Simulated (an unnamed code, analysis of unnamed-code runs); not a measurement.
Records of electronic-structure calculations.

## Li2ZnCl4 (Fd-3m):Se_Cl (−1), core-level shifts

The cell holds 56 atoms: 16 Li, 8 Zn, 31 Cl and 1 Se. Its edges and angles: a = 10.232 Å, b = 10.232 Å, c = 10.232 Å, α = 90.0°, β = 90.0°, γ = 90.0°. It derives from Li2ZnCl4 (space group Fd-3m). Nearest the centre at fractional (0.378, 0.622, 0.622): Se26 at 0.12 Å, Zn22 at 2.14 Å, Li12 at 2.49 Å, Li1 at 2.50 Å, Li6 at 2.50 Å, Cl51 at 3.58 Å, Cl56 at 3.59 Å, Cl33 at 3.59 Å.

* method: plane-wave PAW DFT, PBEsol; single point of a charged defect supercell with a full core hole on one atom; PAW set soft_1 (and 1 further level or step)
* program: the unnamed code and analysis of the unnamed code runs 0.2.0
* settings of one run: cutoff 420 eV, 1×1×1 k-mesh, smearing width 0.01 eV, host energy dense -1134.41 eV/atom, host miss at planned k 0.00644453 eV/atom, planned k 1x1x1 Gamma-centred, hole atom 33, distance 3.781 Å, PAW set soft 1, cell from the host's, relaxed in a run of its own
* cost: 7 runs, 3.3 min in all on 4 threads of Arm Neoverse N1, shared host (the runs of this entry)
* notes: One k-point samples the zone, so gaps and level spacings can miss the band edges. Keep in mind: sampling at the zone centre alone can move energies of charged and open-shell states by tenths of an eV or more in cells of this size; PBEsol makes the gap too small and tends to spread out bound carriers.
* shift of Zn 2p on Zn22, 2.1 Å from the centre: -0.94 eV
* shift of Cl 2p on Cl34, 3.8 Å from the centre: -0.34 eV
* shift of Cl 2p on Cl51, 3.6 Å from the centre: -0.23 eV
* shift of Cl 2p on Cl48, 3.7 Å from the centre: -0.11 eV

The largest shift is -0.94 eV, on Zn22: a lower binding energy, as for an atom that has gained charge or whose hole is screened by the defect's electrons. Total-energy differences hold the final-state screening. The far atom is only some ångströms off, so it stands for the bulk roughly; holes see their images.

[Hosts, paths, dates, database ids (printed as entryN), source tags and the programs' standing remarks are cut or masked in the printed files.]
